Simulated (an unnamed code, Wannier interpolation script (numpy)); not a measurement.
# Fe: Hall response under strain

Aim: follow the Hall conductivities of Fe as the cell is strained.

Main program and level: unnamed code; PBEsol, plane waves, spinors with spin–orbit coupling; Wannier interpolation.

**1. Starting point**

Symmetry: Fmmm, No. 69, orthorhombic system. Conventional cell: a = 3.400 Å, b = 3.452 Å, c = 3.710 Å, α = 90.00°, β = 90.00°, γ = 90.00°. Nearest to Fe lie 12 Fe at 2.42 to 2.53 Å.

The cell is taken from the Materials Project. This is not the structure that the element takes at ambient conditions.

**2. The state with spin–orbit coupling, the unnamed code**

Anomalous and spin Hall currents need spin–orbit coupling here, so the states are spinors from the start. The run fixes the density and the energy scale for the windows of the Wannier step. With the coupling on, the direction of the moments lowers the symmetry and decides which components may be finite. A path through the zone is solved too, as a test for the model.

Starting order: parallel moments, majority spin along (0.00, 0.00, 1.00).

Contents of input.yaml:

```yaml
crystal:
  lattice:
    - [1.7000753688, -1.7262356591, 0.0]
    - [1.7000753688, 1.7262356591, 0.0]
    - [0.0, 0.0, 3.7097032485]
  atoms:
    - { symbol: Fe, position: [0.5, 0.5, 0.5], spin: 2.8, spin_axis: [0.0, 0.0, 1.0] }
    - { symbol: Fe, position: [0.0, 0.0, 0.0], spin: 2.8, spin_axis: [0.0, 0.0, 1.0] }
kpoints:
  mp_grid: { grid: [9, 9, 6] }
  band_path:
    path:
      - [0.0, 0.0, 0.0]
      - [-0.5, 0.5, 0.0]
      - [-0.2824614287, 0.7175385713, 0.0]
      - [0.2824614287, 0.2824614287, 1.0]
      - [0.0, 0.0, 1.0]
      - [-0.2912211874, 0.2912211874, 1.0]
    npoints: 15
scf:
  occupations: { method: fermi_dirac, width: 0.05 }
  n_extra_bands: 22
  max_iter: 120
hamiltonian:
  xc: pbesol
  pseudopotentials: { kind: nc_fr }
magnetization:
  noncollinear: true
  spin_orbit: true
basis:
  ecutwfc: 980.0
output:
  write_bands: true
  eigenvalues: true
checkpoint:
  write: ck
```

On the command line:

```sh
> dft run input.yaml --threads 2 --pin off --max-ram 5120MiB --backend cpu --events-out ev --progress --plain --runs-dir out
```

Numbers of over 12 decimals in the logs are rounded to 6 here.

The program printed:

```text
Warning: basis.ecutwfc = 980 eV is below the records' recommended 1224.512381 eV, and the density's cutoff is lower with it unless basis.ecutrho_ratio is high enough to keep the records' density cutoff: compare with a run at a higher cutoff
scf.n_extra_bands = 22 over 32 filled bands (N_el = 32.0): the run solves 54 bands
Engine: dft, aarch64-unknown-linux-gnu
Pseudopotentials: kind: nc_fr
[...]
k-point 0: bands = [... 28 lower, 19.0746, 19.4530, 19.4685, 19.5736, 19.6268, 20.5313, 20.9323, 21.2087, ... 18 higher]
  k-point 1: bands = [... 28 lower, 19.0235, 19.2557, 19.3641, 19.6166, 19.7127, 19.7635, 20.3392, 20.3671, ... 18 higher]
  k-point 2: bands = [... 28 lower, 18.5735, 18.7707, 18.8626, 18.9064, 19.3378, 19.8351, 20.0163, 20.1399, ... 18 higher]
  k-point 99: bands = [... 28 lower, 18.2197, 18.2197, 19.8108, 19.8108, 20.6537, 20.6537, 22.0918, 22.0918, ... 18 higher]
[key lines of the parts left out:]
SCF converged after 14 iterations
Magnetization: |M| = 4.6314 μB,  M = (-0.0000, +0.0000, +4.6314) μB
Free energy (F): -6813.183684 eV
Fermi energy:    19.470360 eV
```

The job ended after 85 s (2 threads of Arm Neoverse V2, shared host; peak memory 0.67 GiB; 2.8 min of CPU time).

This step gave:

```
Fermi energy  : 19.47 eV
magnetization : 4.631 μB
```

The run ends ferromagnetic, in the typed pattern.

The cutoff lies under the one recommended for these potentials, to save time; total energies need not be converged at it.

**3. Overlaps and projections**

Hall sums need up to millions of k-points, far too many to solve directly. Wannier functions carry the Hamiltonian from a coarse mesh to any point. States in the frozen window are kept exactly on the mesh, and the wide outer window gives the s and p orbitals states to project on.

Trial orbitals: Fe 4s, Fe 4p and Fe 3d (36 spinor functions). The windows are counted from the Fermi energy of the run before: outer to 48.0 eV above it, frozen to 3.0 eV.

input.yaml, the sections that differ from step 2:

```yaml
kpoints:
  mp_grid: { grid: [9, 9, 6] }
checkpoint:
  read: ck
  post_process_only: true
output:
  wannier:
    kmesh: [6, 6, 4]
    projections:
      - { species: Fe, l: s, shell: 4 }
      - { species: Fe, l: p, shell: 4 }
      - { species: Fe, l: d, shell: 3 }
    seedname: w
    disentanglement:
      window: [10.41, 67.47]
      frozen_window: [10.41, 22.47]
      conv_tol: 1.0e-07
      mix: 1.0
    minimise: true
    conv_tol: 1.0e-05
    max_iter: 1500
    write_tb: true
    ahc: { kmesh: [18, 18, 12], sigma_tolerance_s_per_cm: 50.0 }
# crystal, scf, hamiltonian, magnetization, basis: as in step 2
```

The program printed:

```text
[...]
Fe: the file doesn't list 4p, so it is added from the neutral free atom
[...]
Crystal: 2 atoms, lattice volume = 21.774 Å³
Basis set: ecut = 980 eV, 1515 PW (Γ)
Bands: 54, of which v1, the nominal top of the filled ones, is band 32 counted from 1 (31 counted from 0)
Symmetry: 8 space group operations + 8 with time reversal
[...]
k-points: 100 of 486 (time reversal used)
[...]
WARN: <dir> 2254 periodic images of 2254 elements of H(R) lie 4.88e-4 to 1.95e-3 Å beyond their element's nearest image, near the 9.77e-4 Å window within which an element is shared among its images; whether they share it moves the interpolated H(k) by 4.8e-2 eV (Frobenius norm, root mean square over the Brillouin zone); at the model's own mesh points H(k) does not change
[key lines of the parts left out:]
Magnetization: |M| = 4.6314 μB,  M = (-0.0000, -0.0000, +4.6314) μB
Free energy (F): -6813.183684 eV
Fermi energy:    19.470360 eV
```

The job ended after 12 min (2 threads; peak memory 1.7 GiB).

Numbers from this step:

| Property | Result |
| --- | --- |
| gauge-invariant spread | 21.24 Å² |
| total spread | 27.17 Å² |
| line searches of the spread | 72 |
| subspace iterations | 50 |
| mean miss of frozen states between mesh points | 0.004556 eV |

The run warns that some states missed the solver's threshold; the test on the path below shows whether that reached the model.

**4. Sums over the zone**

Now the model is summed over the zone. Several meshes show the convergence; the finer ones use the symmetry of the state to skip equivalent points.

A script picks the subspace from the projections, lowers the spread by a short descent, and takes spin and orbital operators from the orthonormalised projections. Pairs of states closer than 0.02 eV are damped in the spin and orbital sums (the key broadening serves the optics alone). Meshes are rounded to multiples of the Wannier mesh, and the results are averaged over the point group, which imposes its zeros and equalities. The tops of the windows are set anew from the energies on the Wannier mesh. Vectors are given as (σ_yz, σ_zx, σ_xy). The axis is that of the majority spin, which the programs print as a positive magnetization (up less down electrons); the magnetic moment of electrons points against their spin, so papers that count along it give the other sign.

Contents of berry.in:

```
seed = w
model = projections
fermi_energy = 19.47036
temperature = 300
threads = 2
electrons = 16
moments = -0.000 0.000 2.300  0.000 0.000 2.301
meshes = 12 12 8  30 30 20  42 42 28
reduce_mesh = true
outer_window = 10.41 67.07
frozen_window = 10.41 22.47
subspace_iterations = 15
spread_steps = 150
start = atomic
broadening = 0.1
plane = -0.5 -0.0 -0.5  1 0 0  0 0 1
plane_points = 61
node_window = 0.2
node_mesh = 14
tight_binding_limit = true
bands_file = bands.tsv
path = 0 0 0  -0.5 0.5 0  -0.28246143 0.71753857 0  0.28246143 0.28246143 1  0 0 1  -0.29122119 0.29122119 1
check_window = 1.5
```

On the command line:

```sh
> python berry.py berry.in
```

The program printed:

```text
Wannier interpolation of Berry-phase quantities

 bands 86, functions 36, k-points 144 (6 6 4), neighbours 8
 states in the outer window: 52 to 69; frozen: 20 to 24
 subspace: Omega_I = 21.4343 A^2 after 15 iterations; least singular value of the projections 6.04e-02; spread descent 19 steps; share on the trial orbitals 0.9907
 total spread 34.9535 A^2
   n      centre (A)                     spread (A^2)
   1    1.7001    0.0000    1.8549     1.3959
   2    1.7001    0.0000    1.8549     1.4285
   3    0.0000    0.0000    0.0000     1.3959
   4    0.0000    0.0000    0.0000     1.4285
   5    1.7001    0.0000    1.8549     1.6123
   6    1.7001    0.0000    1.8549     1.6752
[...]
sums are averaged over 8 operations of the point group (4 with time reversal)
 Fermi level of the model for 16 electrons at 300 K: 19.4653 eV (-5 meV from the typed one)

 bands on the path within 1.5 eV of the Fermi level: miss against the run's own, r.m.s. 14.4 meV, largest 136 meV (1303 levels)
 model ready after 14 s

 anomalous Hall conductivity at the Fermi level (S/cm)
   mesh            T = 0: yz          zx          xy    |  T: yz          zx          xy       seconds   points summed
   12   12    8          0.0         0.0     -1017.2  |         0.0         0.0     -1265.2       1.7      1152
   30   30   20          0.0         0.0     -1249.9  |         0.0         0.0     -1433.4       5.2      3888
   42   42   28          0.0         0.0     -1393.9  |         0.0         0.0     -1431.7      11.9      9216
 mesh 12 12 8: spin Hall z:xy x:yz y:zx    -253.4    1766.0     800.3; orbital    1705.1    1111.6    2065.0; Nernst   0.000   0.000  -4.088
 mesh 30 30 20: spin Hall z:xy x:yz y:zx    -299.7    1790.6     368.3; orbital    1616.4     978.1    1974.1; Nernst   0.000   0.000  -2.700
 mesh 42 42 28: spin Hall z:xy x:yz y:zx    -274.7    1877.8     487.6; orbital    1615.8     815.0    1875.5; Nernst   0.000   0.000  -3.185
 without the off-diagonal position elements, mesh 30 30 20, at T:         0.0         0.0     -1428.8
 largest part removed by the averaging on the shifted mesh 12 12 8 (noise of model and mesh): ahc 13, shc 809, ohc 352

 at the Fermi level, T = 300 K: states below 15.999, density of states 2.231 /eV a cell
 anomalous Nernst conductivity yz zx xy (A/(m K)):     0.000     0.000    -3.185
 plasma energies xx yy zz (eV):    6.025    6.059    6.046
 spin moment of the model (muB):    0.000    0.000    4.626
 orbital moment about the atoms (muB):   0.0000   0.0000   0.1255
 spin Hall conductivity ((hbar/e) S/cm); rows current, columns field
   x         0.0        0.0        0.0
             0.0        0.0     1877.8
             0.0     -523.6        0.0
   y         0.0        0.0    -1423.9
             0.0        0.0        0.0
           487.6        0.0        0.0
   z         0.0     -274.7        0.0
           277.0        0.0        0.0
             0.0        0.0        0.0
 orbital (atom-centred) Hall conductivity ((hbar/e) S/cm); rows current, columns field
   x         0.0        0.0        0.0
             0.0        0.0      815.0
             0.0    -1804.6        0.0
   y         0.0        0.0     -891.6
             0.0        0.0        0.0
          1875.5        0.0        0.0
   z         0.0     1615.8        0.0
         -1753.0        0.0        0.0
             0.0        0.0        0.0
[...]
curvature map on 61 x 61 points: largest |Omega| x y z (A^2)       49.8       48.6      258.3

 touching points of neighbouring bands within 0.2 eV: 40 found (5 s; the search isn't exhaustive)
    k (fractional)              lower band  E-EF (eV)  Chern number
  -0.3191   0.4894  -0.5000       15      -0.025 line or unresolved
   0.4894  -0.3191  -0.5000       15      -0.025 line or unresolved
  -0.4895   0.3167  -0.5000       15      -0.030 line or unresolved
   0.3167  -0.4895  -0.5000       15      -0.030 line or unresolved
   0.0137  -0.4883  -0.4203       15      -0.137 line or unresolved
  -0.4883   0.0137  -0.4203       15      -0.137 line or unresolved
  -0.4178   0.3772  -0.2768       15       0.050 line or unresolved
   0.3772  -0.4178  -0.2768       15       0.050 line or unresolved
   0.0049  -0.4880   0.4585       15      -0.008 line or unresolved
  -0.4880   0.0049   0.4585       15      -0.008 line or unresolved
  -0.4855  -0.0010  -0.4916       16       0.039 line or unresolved
  -0.0010  -0.4855  -0.4916       16       0.039 line or unresolved
  -0.4287  -0.3469  -0.0545       13      -0.192 line or unresolved
  -0.3469  -0.4287  -0.0545       13      -0.192 line or unresolved
   0.3675   0.2260   0.0000       16       0.022 line or unresolved
   0.2260   0.3675   0.0000       16       0.022 line or unresolved
   0.3692  -0.4919   0.1749       13       0.100 line or unresolved
  -0.4919   0.3692   0.1749       13       0.100 line or unresolved
   0.4758  -0.0136   0.5000       15      -0.009 line or unresolved
  -0.0136   0.4758  -0.5000       15      -0.009 line or unresolved
   0.0871   0.0655  -0.0527       15      -0.028 line or unresolved
  -0.1353  -0.1998   0.0863       16      -0.117 line or unresolved
  -0.1998  -0.1353   0.0863       16      -0.117 line or unresolved
   0.3736  -0.4944  -0.1867       13       0.124 line or unresolved
  -0.4944   0.3736  -0.1867       13       0.124 line or unresolved
  -0.1333  -0.0624   0.0042       17       0.197 line or unresolved
  -0.0624  -0.1333   0.0042       17       0.197 line or unresolved
   0.4238   0.4512  -0.2879       13       0.035 line or unresolved
   0.0768   0.0779   0.1630       17       0.184 line or unresolved
   0.0910  -0.1319   0.1541       16      -0.108 line or unresolved
  -0.1319   0.0910   0.1541       16      -0.108 line or unresolved
   0.0098  -0.0506   0.0828       15       0.013 line or unresolved
  -0.0506   0.0098   0.0828       15       0.013 line or unresolved
   0.4424   0.4388   0.2920       13       0.023 line or unresolved
  -0.2047   0.1504   0.0906       16      -0.044 line or unresolved
   0.1504  -0.2047   0.0906       16      -0.044 line or unresolved
   0.1474   0.0184   0.1509       16      -0.105 line or unresolved
   0.0184   0.1474   0.1509       16      -0.105 line or unresolved
   0.0840  -0.1319   0.0000       16       0.048 line or unresolved
  -0.1319   0.0840   0.0000       16       0.048 line or unresolved

 done after 48 s
```

Elapsed: 48 s, on 2 threads; peak memory 0.69 GiB; 72 s of CPU time.

The model follows the run's bands within 1.5 eV of the Fermi energy to 14 meV r.m.s. and 136 meV at worst, inside the 50 and 400 meV that were set as limits.

On the meshes from coarse to fine the Hall conductivity along the spin axis at 300 K reads -1265, -1433 and -1432 S/cm. The last step changes it by under 1 %.

On the meshes from coarse to fine the spin Hall component z:xy at 300 K reads -253, -300 and -275 (hbar/e) S/cm. The last step changes it by about 9 %.

T = 300 K, mesh [42, 42, 28]. Table of anomalous Hall conductivity, xy by shift of the Fermi energy, zero at the neutral filling:

```
shift of the Fermi energy (eV)  anomalous Hall conductivity, xy (S/cm)
                         -1.50                                    -539
                         -1.35                                     141
                         -1.20                                     119
                         -1.05                                    -370
                         -0.95                                    -634
                         -0.80                                    -513
                         -0.65                                   -1010
                         -0.50                                   -1278
                         -0.35                                   -1296
                         -0.20                                   -1458
                         -0.05                                   -1718
                          0.00                                   -1432
                          0.05                                   -1265
                          0.20                                    -945
                          0.35                                    -733
                          0.50                                    -759
                          0.65                                    -450
                          0.80                                    -524
                          0.95                                    -325
                          1.05                                    -218
                          1.20                                    -161
                          1.35                                    -356
                          1.50                                    -650
```

T = 300 K, mesh [42, 42, 28]. Table of spin Hall conductivity, z:xy by shift of the Fermi energy, zero at the neutral filling:

shift of the Fermi energy (eV), spin Hall conductivity, z:xy ((hbar/e) S/cm) and a bar from the least value:
```
    -1.50       -271 #######
    -1.35       -494 
    -1.20       -256 #######
    -1.05        -62 #############
    -0.95         44 ################
    -0.80        103 ##################
    -0.65        261 ######################
    -0.50        372 ##########################
    -0.35        520 ##############################
    -0.20        289 #######################
    -0.05       -248 #######
     0.00       -275 ######
     0.05       -328 #####
     0.20       -308 #####
     0.35       -220 ########
     0.50       -220 ########
     0.65       -106 ###########
     0.80       -121 ###########
     0.95        -93 ############
     1.05        -68 #############
     1.20        -57 #############
     1.35        -77 ############
     1.50       -184 #########
```

**5. SCF on spinors, the unnamed code**

The cell is changed (axial strain +0.040, counted from the unstrained cell), and the chain is run anew.

Starting order: parallel moments, majority spin along (0.00, 0.00, 1.00).

The cell differs from the one that the last finished run ended in (a 2.423 → 2.376 Å, b 2.423 → 2.376 Å, c 3.710 → 3.858 Å).

input.yaml, the sections that differ from step 3:

```yaml
crystal:
  lattice:
    - [1.66706105, -1.69271333, 0.0]
    - [1.66706105, 1.69271333, 0.0]
    - [0.0, 0.0, 3.85809138]
  atoms:
    - { symbol: Fe, position: [0.5, 0.5, 0.5], spin: 2.8, spin_axis: [0.0, 0.0, 1.0] }
    - { symbol: Fe, position: [0.0, 0.0, 0.0], spin: 2.8, spin_axis: [0.0, 0.0, 1.0] }
kpoints:
  mp_grid: { grid: [9, 9, 6] }
  band_path:
    path:
      - [0.0, 0.0, 0.0]
      - [-0.5, 0.5, 0.0]
      - [-0.3057742711, 0.6942257289, 0.0]
      - [0.3057742711, 0.3057742711, 1.0]
      - [0.0, 0.0, 1.0]
      - [-0.3152570149, 0.3152570149, 1.0]
    npoints: 15
output:
  write_bands: true
  eigenvalues: true
checkpoint:
  write: ck
# scf, hamiltonian, magnetization, basis: as in step 3
```

On the command line:

```sh
> dft run input.yaml --threads 2 --pin off --max-ram 5120MiB --backend cpu --events-out ev --progress --plain --runs-dir out
```

The program printed:

```text
[...]
Crystal: 2 atoms, lattice volume = 21.774 Å³
Basis set: ecut = 980 eV, 1503 PW (Γ)
Bands: 54, of which v1, the nominal top of the filled ones, is band 32 counted from 1 (31 counted from 0)
Symmetry: 8 space group operations + 8 with time reversal
[...]
k-points: 100 of 486 (time reversal used)
[...]
k-point 0: bands = [... 28 lower, 19.1042, 19.3966, 19.4955, 19.7178, 19.8507, 20.1276, 20.1502, 20.4002, ... 18 higher]
  k-point 1: bands = [... 28 lower, 19.0585, 19.0847, 19.2223, 19.3131, 19.7150, 19.8524, 19.9521, 19.9785, ... 18 higher]
  k-point 2: bands = [... 28 lower, 18.7226, 18.7696, 18.8709, 18.9422, 18.9732, 19.4857, 20.2342, 20.3410, ... 18 higher]
  k-point 99: bands = [... 28 lower, 18.3047, 18.3047, 19.9849, 19.9849, 20.6246, 20.6246, 22.2076, 22.2076, ... 18 higher]
[key lines of the parts left out:]
SCF converged after 13 iterations
Magnetization: |M| = 4.6254 μB,  M = (+0.0000, +0.0000, +4.6254) μB
Free energy (F): -6813.229116 eV
Fermi energy:    19.459634 eV
```

Elapsed: 85 s, on 2 threads; peak memory 0.68 GiB; 2.8 min of CPU time.

Numbers from this step:

```
Fermi energy  : 19.46 eV
magnetization : 4.625 μB
```

The run ends ferromagnetic, in the typed pattern.

[end of part 1 of 2]

[Logs and program files are shortened in this print: banners, set-up blocks, solver, clock and traceback lines can be left out without a mark of their own.]

[Logs are printed without paths, hosts, clocks, repeated set-up lines and the standing remarks that a program may print on its own settings, such as how far it seeks lower states.]

[Hosts, paths, dates, database ids (printed as entryN), source tags and the programs' standing remarks are cut or masked in the printed files.]

[Where a cell is said to come from a database of computed structures, the database is the Materials Project.]

[Lattice constants of own cells that a recipe calls measured were typed without a cited source.]
